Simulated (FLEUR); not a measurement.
# How the functional moves the magnetism of NaFeAs, part 2 of 4

Two starts of NaFeAs are run at each set of the functional. What moves?

FLEUR MaX-R8.1; several functionals; all-electron FLAPW, Dirac cores, scalar-relativistic bands.

So far, largest spin moment in the muffin-tin sphere (μB): step 2 (rung 1 (LDA (VWN)), start ferro ++) 2.37; step 3 (rung 1 (LDA (VWN)), start antiferro +-) 2.11.

### Step 4. Set 2 (PBE), start ferro ++

Level of this step: PBE; all-electron FLAPW, Dirac cores, scalar-relativistic bands (FLEUR).

File inp.xml:

```
<?xml version="1.0" encoding="UTF-8" standalone="no"?>
<fleurInput fleurInputVersion="0.39">
   <comment>
      NaFeAs
   </comment>
   <calculationSetup>
      <cutoffs Kmax="3.6" Gmax="10.8" GmaxXC="10.8" numbands="0"/>
      <scfLoop itmax="90" minDistance="0.00002" maxIterBroyd="15" imix="Anderson" alpha="0.05" precondParam="0.0" spinf="2.0" sdNocoIR="T"/>
      <coreElectrons ctail="T" frcor="F" kcrel="0" coretail_lmax="0"/>
      <xcFunctional name="pbe" relativisticCorrections="F"/>
      <magnetism jspins="2"/>
      <soc l_soc="F" theta="0.0" phi="0.0" spav="F"/>
      <expertModes spex="0" secvar="F"/>
      <geometryOptimization l_f="F" forcealpha="1.0" forcemix="BFGS" epsdisp="0.00001" epsforce="0.00001"/>
      <ldaU l_linMix="F" mixParam="0.05" spinf="1.0"/>
   </calculationSetup>
   <cell>
      <bzIntegration valenceElectrons="80.0" mode="hist" fermiSmearingEnergy="0.00110248">
         <kPointListSelection listName="default-1"/>
         <xi:include xmlns:xi="http://www.w3.org/2001/XInclude" href="kpts.xml"> </xi:include>
      </bzIntegration>
      <xi:include xmlns:xi="http://www.w3.org/2001/XInclude" href="sym.xml"> </xi:include>
      <bulkLattice scale="1.0">
         <bravaisMatrix>
            <row-1>    7.3260292394899773     0.0000000000000000     0.0000000000000000</row-1>
            <row-2>    0.0000000000000000     7.3260292394899773     0.0000000000000000</row-2>
            <row-3>    0.0000000000000000     0.0000000000000000    13.8368888134948911</row-3>
         </bravaisMatrix>
      </bulkLattice>
   </cell>
   <atomSpecies>
      <species name="Sodium (Na)" element="Na" atomicNumber="11">
         <mtSphere radius="2.8" gridPoints="925" logIncrement="0.012"/>
         <atomicCutoffs lmax="10" lnonsphr="8"/>
         <electronConfig flipSpins="F">
            <coreConfig>(1s1/2)</coreConfig>
            <valenceConfig>(2s1/2) (2p1/2) (2p3/2) (3s1/2)</valenceConfig>
            <stateOccupation state="(3s1/2)" spinUp="0.500000" spinDown="0.500000"/>
         </electronConfig>
         <energyParameters s="3" p="3" d="3" f="4"/>
         <lo type="SCLO" l="0" n="2" eDeriv="0"/>
         <lo type="SCLO" l="1" n="2" eDeriv="0"/>
      </species>
      <species name="Iron (Fe) 2.801" element="Fe" atomicNumber="26">
         <mtSphere radius="2.3" gridPoints="761" logIncrement="0.016"/>
         <atomicCutoffs lmax="8" lnonsphr="6"/>
         <electronConfig flipSpins="F">
            <coreConfig>(1s1/2) (2s1/2) (2p1/2) (2p3/2)</coreConfig>
            <valenceConfig>(3s1/2) (3p1/2) (3p3/2) (4s1/2) (3d3/2) (3d5/2)</valenceConfig>
            <stateOccupation state="(3d3/2)" spinUp="1.4005" spinDown="0.9995"/>
            <stateOccupation state="(3d5/2)" spinUp="3.0" spinDown="0.6"/>
         </electronConfig>
         <energyParameters s="4" p="4" d="3" f="4"/>
         <lo type="SCLO" l="0" n="3" eDeriv="0"/>
         <lo type="SCLO" l="1" n="3" eDeriv="0"/>
      </species>
      <species name="Arsenic (As)" element="As" atomicNumber="33">
         <mtSphere radius="2.3" gridPoints="761" logIncrement="0.016"/>
         <atomicCutoffs lmax="8" lnonsphr="6"/>
         <electronConfig flipSpins="F">
            <coreConfig>(1s1/2) (2s1/2) (2p1/2) (2p3/2) (3s1/2) (3p1/2) (3p3/2)</coreConfig>
            <valenceConfig>(4s1/2) (3d3/2) (3d5/2) (4p1/2) (4p3/2)</valenceConfig>
            <stateOccupation state="(4p1/2)" spinUp="0.500000" spinDown="0.500000"/>
            <stateOccupation state="(4p3/2)" spinUp="1.000000" spinDown="1.000000"/>
         </electronConfig>
         <energyParameters s="4" p="4" d="3" f="4"/>
      </species>
   </atomSpecies>
   <atomGroups>
      <atomGroup species="Sodium (Na)">
         <relPos label="                   1">-1.000/4.000 1.000/4.000 .3571843000</relPos>
         <relPos label="                   2">1.000/4.000 -1.000/4.000 -.3571843000</relPos>
         <force calculate="T" relaxXYZ="TTT"/>
      </atomGroup>
      <atomGroup species="Iron (Fe) 2.801">
         <relPos label="                   3">-1.000/4.000 -1.000/4.000 .0000000000</relPos>
         <relPos label="                   4">1.000/4.000 1.000/4.000 .0000000000</relPos>
         <force calculate="T" relaxXYZ="TTT"/>
      </atomGroup>
      <atomGroup species="Arsenic (As)">
         <relPos label="                   5">1.000/4.000 -1.000/4.000 .2137191700</relPos>
         <relPos label="                   6">-1.000/4.000 1.000/4.000 -.2137191700</relPos>
         <force calculate="T" relaxXYZ="TTT"/>
      </atomGroup>
   </atomGroups>
   <output dos="F" band="F" slice="F">
      <bandDOS minEnergy="-.5*Htr" maxEnergy="0.5*Htr" sigma="0.015" storeEVData="T"/>
      <plotting iplot="0" polar="F">
         <plot TwoD="T" vec1="  1.0  0.0  0.0" vec2="  0.0  1.0  0.0" vec3="  0.0  0.0  1.0" zero="  0.0  0.0  0.0" file="plot"/>
      </plotting>
      <moessbauerParams electricFieldGradient="F" isomerShift="F" coreHyperfine="F" valenceHyperfine="F"/>
   </output>
</fleurInput>
```

File crystal.txt:

```
NaFeAs
&input film=F cartesian=F /
3.87676772000  0.00000000000  0.00000000000
0.00000000000  3.87676772000  0.00000000000
0.00000000000  0.00000000000  7.32216623000
1.8897261246
1.0 1.0 1.0

6
11 0.00000000000  0.50000000000  0.35718430000
11 0.50000000000  0.00000000000  0.64281570000
26 0.00000000000  0.00000000000  0.00000000000 : 2.801
26 0.50000000000  0.50000000000  0.00000000000 : 2.801
33 0.50000000000  0.00000000000  0.21371917000
33 0.00000000000  0.50000000000  0.78628083000

&kpt div1=8 div2=8 div3=4 gamma=T /
```

Run with:

```bash
OMP_NUM_THREADS=1 inpgen -f crystal.txt > inpgen.log  # inp.xml is then edited as shown
OMP_NUM_THREADS=1 mpirun -n 4 fleur_MPI > fleur.log
```

The log of the run:

```text
[banner, memory and clock lines left out]
Welcome to FLEUR        (www.flapw.de)
      MaX-Release 8.1          (www.max-centre.eu)

 ========== k-point set info ==========
 Selected k-point list: default-1
 k-point list type: mesh
 0 x 0 x 0
 Number of k points: 48

 [... set-up left out ...]
 Iteration:     1   Distance:      19.43000997 me/bohr^3
 Iteration:     2   Distance:       7.04952622 me/bohr^3
 Iteration:     3   Distance:       5.99812505 me/bohr^3
 Iteration:     4   Distance:       5.63293698 me/bohr^3
 Iteration:     5   Distance:       3.59546046 me/bohr^3
[...]
<sumOfEigenvalues value="    -4254.9299940351">
               <coreElectrons value="-4186.6064536936"/>
               <valenceElectrons value="-68.3235403414"/>
            </sumOfEigenvalues>
         [... left out ...]
            <freeEnergy value="-7392.6930125685"/>
            <extrapolationTo0K value="-7392.6928723776"/>
         </totalEnergy>
         <densityConvergence units="me/bohr^3">
            <chargeDensity spin="1" distance="0.0000069447"/>
            <chargeDensity spin="2" distance="0.0000065375"/>
            <overallChargeDensity distance="0.0000109884"/>
            <spinDensity distance="0.0000078226"/>
         </densityConvergence>
      </iteration>
```

Run time: 3.4 min. Hardware: 4 MPI ranks of Arm Neoverse N1, shared host; peak memory 0.37 GiB.

This step gave:

| Item | Value |
| --- | --- |
| free energy | -201165.4250 eV |
| program's band gap on this mesh (in a metal only a level spacing) | 0.01586 eV |
| magnetization | 4.941 μB |
| final state | ferromagnetic, with opposed induced moments |
| largest moment | 2.479 μB |

The largest moment moves by +0.11 μB from set 1, at 0.98 times its CPU time.

### Step 5. Set 2 (PBE), start antiferro +-

inp.xml, as its differences from that of step 4:

```diff
@@ -56,2 +56,15 @@
       </species>
+      <species name="Iron (Fe) -2.801" element="Fe" atomicNumber="26">
+         <mtSphere radius="2.3" gridPoints="761" logIncrement="0.016"/>
+         <atomicCutoffs lmax="8" lnonsphr="6"/>
+         <electronConfig flipSpins="F">
+            <coreConfig>(1s1/2) (2s1/2) (2p1/2) (2p3/2)</coreConfig>
+            <valenceConfig>(3s1/2) (3p1/2) (3p3/2) (4s1/2) (3d3/2) (3d5/2)</valenceConfig>
+            <stateOccupation state="(3d3/2)" spinUp="0.9995" spinDown="1.4005"/>
+            <stateOccupation state="(3d5/2)" spinUp="0.6" spinDown="3.0"/>
+         </electronConfig>
+         <energyParameters s="4" p="4" d="3" f="4"/>
+         <lo type="SCLO" l="0" n="3" eDeriv="0"/>
+         <lo type="SCLO" l="1" n="3" eDeriv="0"/>
+      </species>
       <species name="Arsenic (As)" element="As" atomicNumber="33">
@@ -70,4 +83,4 @@
       <atomGroup species="Sodium (Na)">
-         <relPos label="                   1">-1.000/4.000 1.000/4.000 .3571843000</relPos>
-         <relPos label="                   2">1.000/4.000 -1.000/4.000 -.3571843000</relPos>
+         <relPos label="                   1">.0000000000 1.000/2.000 .3571843000</relPos>
+         <relPos label="                   2">1.000/2.000 .0000000000 -.3571843000</relPos>
          <force calculate="T" relaxXYZ="TTT"/>
@@ -75,4 +88,7 @@
       <atomGroup species="Iron (Fe) 2.801">
-         <relPos label="                   3">-1.000/4.000 -1.000/4.000 .0000000000</relPos>
-         <relPos label="                   4">1.000/4.000 1.000/4.000 .0000000000</relPos>
+         <relPos label="                   3">.0000000000 .0000000000 .0000000000</relPos>
+         <force calculate="T" relaxXYZ="TTT"/>
+      </atomGroup>
+      <atomGroup species="Iron (Fe) -2.801">
+         <relPos label="                   4">1.000/2.000 1.000/2.000 .0000000000</relPos>
          <force calculate="T" relaxXYZ="TTT"/>
@@ -80,4 +96,4 @@
       <atomGroup species="Arsenic (As)">
-         <relPos label="                   5">1.000/4.000 -1.000/4.000 .2137191700</relPos>
-         <relPos label="                   6">-1.000/4.000 1.000/4.000 -.2137191700</relPos>
+         <relPos label="                   5">1.000/2.000 .0000000000 .2137191700</relPos>
+         <relPos label="                   6">.0000000000 1.000/2.000 -.2137191700</relPos>
          <force calculate="T" relaxXYZ="TTT"/>
```

crystal.txt, as its differences from that of step 4:

```diff
@@ -12,3 +12,3 @@
 26 0.00000000000  0.00000000000  0.00000000000 : 2.801
-26 0.50000000000  0.50000000000  0.00000000000 : 2.801
+26 0.50000000000  0.50000000000  0.00000000000 : -2.801
 33 0.50000000000  0.00000000000  0.21371917000
```

The log of the run:

```text
[banner, memory and clock lines left out]
Welcome to FLEUR        (www.flapw.de)
      MaX-Release 8.1          (www.max-centre.eu)

 ========== k-point set info ==========
 Selected k-point list: default-1
 k-point list type: mesh
 0 x 0 x 0
 Number of k points: 48

 [... set-up left out ...]
 Iteration:     1   Distance:      19.05787090 me/bohr^3
 Iteration:     2   Distance:       9.08599147 me/bohr^3
 Iteration:     3   Distance:       6.00064560 me/bohr^3
 Iteration:     4   Distance:       6.23575757 me/bohr^3
 Iteration:     5   Distance:       3.45460439 me/bohr^3
[...]
<sumOfEigenvalues value="    -4254.4010890686">
               <coreElectrons value="-4186.3438823348"/>
               <valenceElectrons value="-68.0572067338"/>
            </sumOfEigenvalues>
         [... left out ...]
            <freeEnergy value="-7392.6964534038"/>
            <extrapolationTo0K value="-7392.6961913577"/>
         </totalEnergy>
         <densityConvergence units="me/bohr^3">
            <chargeDensity spin="1" distance="0.0000080222"/>
            <chargeDensity spin="2" distance="0.0000086518"/>
            <overallChargeDensity distance="0.0000132952"/>
            <spinDensity distance="0.0000100826"/>
         </densityConvergence>
      </iteration>
```

Elapsed: 11 min, on 4 MPI ranks; peak memory 0.5 GiB; 44 min of CPU time.

Read from the output:

| Item | Value |
| --- | --- |
| free energy | -201165.5186 eV |
| program's band gap on this mesh (in a metal only a level spacing) | 0.003928 eV |
| magnetization | 0 μB |
| final state | antiferromagnetic |
| largest moment | 2.281 μB |

This start lies -46.8 meV a seeded atom from the first, a change of +20.5 meV since set 1; its largest moment is 2.28 μB.

### Step 6. Set 3 (PBEsol), start ferro ++

inp.xml, as its differences from that of step 5:

```diff
@@ -9,3 +9,3 @@
       <coreElectrons ctail="T" frcor="F" kcrel="0" coretail_lmax="0"/>
-      <xcFunctional name="pbe" relativisticCorrections="F"/>
+      <xcFunctional name="PBEs" relativisticCorrections="F"/>
       <magnetism jspins="2"/>
@@ -56,15 +56,2 @@
       </species>
-      <species name="Iron (Fe) -2.801" element="Fe" atomicNumber="26">
-         <mtSphere radius="2.3" gridPoints="761" logIncrement="0.016"/>
-         <atomicCutoffs lmax="8" lnonsphr="6"/>
-         <electronConfig flipSpins="F">
-            <coreConfig>(1s1/2) (2s1/2) (2p1/2) (2p3/2)</coreConfig>
-            <valenceConfig>(3s1/2) (3p1/2) (3p3/2) (4s1/2) (3d3/2) (3d5/2)</valenceConfig>
-            <stateOccupation state="(3d3/2)" spinUp="0.9995" spinDown="1.4005"/>
-            <stateOccupation state="(3d5/2)" spinUp="0.6" spinDown="3.0"/>
-         </electronConfig>
-         <energyParameters s="4" p="4" d="3" f="4"/>
-         <lo type="SCLO" l="0" n="3" eDeriv="0"/>
-         <lo type="SCLO" l="1" n="3" eDeriv="0"/>
-      </species>
       <species name="Arsenic (As)" element="As" atomicNumber="33">
@@ -83,4 +70,4 @@
       <atomGroup species="Sodium (Na)">
-         <relPos label="                   1">.0000000000 1.000/2.000 .3571843000</relPos>
-         <relPos label="                   2">1.000/2.000 .0000000000 -.3571843000</relPos>
+         <relPos label="                   1">-1.000/4.000 1.000/4.000 .3571843000</relPos>
+         <relPos label="                   2">1.000/4.000 -1.000/4.000 -.3571843000</relPos>
          <force calculate="T" relaxXYZ="TTT"/>
@@ -88,7 +75,4 @@
       <atomGroup species="Iron (Fe) 2.801">
-         <relPos label="                   3">.0000000000 .0000000000 .0000000000</relPos>
-         <force calculate="T" relaxXYZ="TTT"/>
-      </atomGroup>
-      <atomGroup species="Iron (Fe) -2.801">
-         <relPos label="                   4">1.000/2.000 1.000/2.000 .0000000000</relPos>
+         <relPos label="                   3">-1.000/4.000 -1.000/4.000 .0000000000</relPos>
+         <relPos label="                   4">1.000/4.000 1.000/4.000 .0000000000</relPos>
          <force calculate="T" relaxXYZ="TTT"/>
@@ -96,4 +80,4 @@
       <atomGroup species="Arsenic (As)">
-         <relPos label="                   5">1.000/2.000 .0000000000 .2137191700</relPos>
-         <relPos label="                   6">.0000000000 1.000/2.000 -.2137191700</relPos>
+         <relPos label="                   5">1.000/4.000 -1.000/4.000 .2137191700</relPos>
+         <relPos label="                   6">-1.000/4.000 1.000/4.000 -.2137191700</relPos>
          <force calculate="T" relaxXYZ="TTT"/>
```

crystal.txt, as its differences from that of step 5:

```diff
@@ -12,3 +12,3 @@
 26 0.00000000000  0.00000000000  0.00000000000 : 2.801
-26 0.50000000000  0.50000000000  0.00000000000 : -2.801
+26 0.50000000000  0.50000000000  0.00000000000 : 2.801
 33 0.50000000000  0.00000000000  0.21371917000
```

The log of the run:

```text
[banner, memory and clock lines left out]
Welcome to FLEUR        (www.flapw.de)
      MaX-Release 8.1          (www.max-centre.eu)

 ========== k-point set info ==========
 Selected k-point list: default-1
 k-point list type: mesh
 0 x 0 x 0
 Number of k points: 48

 [... set-up left out ...]
 Iteration:     1   Distance:      18.63461394 me/bohr^3
 Iteration:     2   Distance:       7.19188201 me/bohr^3
 Iteration:     3   Distance:       5.88027506 me/bohr^3
 Iteration:     4   Distance:       5.56891819 me/bohr^3
 Iteration:     5   Distance:       3.46252176 me/bohr^3
[...]
<sumOfEigenvalues value="    -4251.5332337007">
               <coreElectrons value="-4183.0688053848"/>
               <valenceElectrons value="-68.4644283158"/>
            </sumOfEigenvalues>
         [... left out ...]
            <freeEnergy value="-7386.4188898526"/>
            <extrapolationTo0K value="-7386.4187532648"/>
         </totalEnergy>
         <densityConvergence units="me/bohr^3">
            <chargeDensity spin="1" distance="0.0000056200"/>
            <chargeDensity spin="2" distance="0.0000113525"/>
            <overallChargeDensity distance="0.0000084218"/>
            <spinDensity distance="0.0000158114"/>
         </densityConvergence>
      </iteration>
```

Wall time 3.6 min (4 MPI ranks); peak memory 0.36 GiB.

Read from the output:

```
free energy                                                       : -200994.6974 eV
program's band gap on this mesh (in a metal only a level spacing) : 0.02193 eV
magnetization                                                     : 4.936 μB
final state                                                       : ferromagnetic, with opposed induced moments
largest moment                                                    : 2.466 μB
```

The largest moment moves by -0.01 μB from set 2, at 1.0 times its CPU time.

### Step 7. Set 3 (PBEsol), start antiferro +-

inp.xml, as its differences from that of step 6:

```diff
@@ -56,2 +56,15 @@
       </species>
+      <species name="Iron (Fe) -2.801" element="Fe" atomicNumber="26">
+         <mtSphere radius="2.3" gridPoints="761" logIncrement="0.016"/>
+         <atomicCutoffs lmax="8" lnonsphr="6"/>
+         <electronConfig flipSpins="F">
+            <coreConfig>(1s1/2) (2s1/2) (2p1/2) (2p3/2)</coreConfig>
+            <valenceConfig>(3s1/2) (3p1/2) (3p3/2) (4s1/2) (3d3/2) (3d5/2)</valenceConfig>
+            <stateOccupation state="(3d3/2)" spinUp="0.9995" spinDown="1.4005"/>
+            <stateOccupation state="(3d5/2)" spinUp="0.6" spinDown="3.0"/>
+         </electronConfig>
+         <energyParameters s="4" p="4" d="3" f="4"/>
+         <lo type="SCLO" l="0" n="3" eDeriv="0"/>
+         <lo type="SCLO" l="1" n="3" eDeriv="0"/>
+      </species>
       <species name="Arsenic (As)" element="As" atomicNumber="33">
@@ -70,4 +83,4 @@
       <atomGroup species="Sodium (Na)">
-         <relPos label="                   1">-1.000/4.000 1.000/4.000 .3571843000</relPos>
-         <relPos label="                   2">1.000/4.000 -1.000/4.000 -.3571843000</relPos>
+         <relPos label="                   1">.0000000000 1.000/2.000 .3571843000</relPos>
+         <relPos label="                   2">1.000/2.000 .0000000000 -.3571843000</relPos>
          <force calculate="T" relaxXYZ="TTT"/>
@@ -75,4 +88,7 @@
       <atomGroup species="Iron (Fe) 2.801">
-         <relPos label="                   3">-1.000/4.000 -1.000/4.000 .0000000000</relPos>
-         <relPos label="                   4">1.000/4.000 1.000/4.000 .0000000000</relPos>
+         <relPos label="                   3">.0000000000 .0000000000 .0000000000</relPos>
+         <force calculate="T" relaxXYZ="TTT"/>
+      </atomGroup>
+      <atomGroup species="Iron (Fe) -2.801">
+         <relPos label="                   4">1.000/2.000 1.000/2.000 .0000000000</relPos>
          <force calculate="T" relaxXYZ="TTT"/>
@@ -80,4 +96,4 @@
       <atomGroup species="Arsenic (As)">
-         <relPos label="                   5">1.000/4.000 -1.000/4.000 .2137191700</relPos>
-         <relPos label="                   6">-1.000/4.000 1.000/4.000 -.2137191700</relPos>
+         <relPos label="                   5">1.000/2.000 .0000000000 .2137191700</relPos>
+         <relPos label="                   6">.0000000000 1.000/2.000 -.2137191700</relPos>
          <force calculate="T" relaxXYZ="TTT"/>
```

crystal.txt, as its differences from that of step 6:

```diff
@@ -12,3 +12,3 @@
 26 0.00000000000  0.00000000000  0.00000000000 : 2.801
-26 0.50000000000  0.50000000000  0.00000000000 : 2.801
+26 0.50000000000  0.50000000000  0.00000000000 : -2.801
 33 0.50000000000  0.00000000000  0.21371917000
```

The log of the run:

```text
[banner, memory and clock lines left out]
Welcome to FLEUR        (www.flapw.de)
      MaX-Release 8.1          (www.max-centre.eu)

 ========== k-point set info ==========
 Selected k-point list: default-1
 k-point list type: mesh
 0 x 0 x 0
 Number of k points: 48

 [... set-up left out ...]
 Iteration:     1   Distance:      18.28231395 me/bohr^3
 Iteration:     2   Distance:       9.30982530 me/bohr^3
 Iteration:     3   Distance:       6.08546540 me/bohr^3
 Iteration:     4   Distance:       6.12251794 me/bohr^3
 Iteration:     5   Distance:       3.45202145 me/bohr^3
[...]
<sumOfEigenvalues value="    -4251.0144710862">
               <coreElectrons value="-4182.8153057823"/>
               <valenceElectrons value="-68.1991653039"/>
            </sumOfEigenvalues>
         [... left out ...]
            <freeEnergy value="-7386.4223920227"/>
            <extrapolationTo0K value="-7386.4220889397"/>
         </totalEnergy>
         <densityConvergence units="me/bohr^3">
            <chargeDensity spin="1" distance="0.0000046778"/>
            <chargeDensity spin="2" distance="0.0000064635"/>
            <overallChargeDensity distance="0.0000079463"/>
            <spinDensity distance="0.0000080109"/>
         </densityConvergence>
      </iteration>
```

Wall time 8.5 min (4 MPI ranks); peak memory 0.5 GiB.

Read from the output:

```
free energy                                                       : -200994.7927 eV
program's band gap on this mesh (in a metal only a level spacing) : 0.008886 eV
magnetization                                                     : 0 μB
final state                                                       : antiferromagnetic
largest moment                                                    : 2.263 μB
```

This start lies -47.6 meV a seeded atom from the first, a change of -0.8 meV since set 2; its largest moment is 2.26 μB.

(Part 2 of 4 ends here.)

[Logs and program files are shortened in this print: banners, set-up blocks, solver, clock and traceback lines can be left out without a mark of their own.]

[Logs are printed without paths, hosts, clocks, repeated set-up lines and the standing remarks that a program may print on its own settings, such as how far it seeks lower states.]

[Hosts, paths, dates, database ids (printed as entryN), source tags and the programs' standing remarks are cut or masked in the printed files.]

[Where a cell is said to come from a database of computed structures, the database is the Materials Project.]
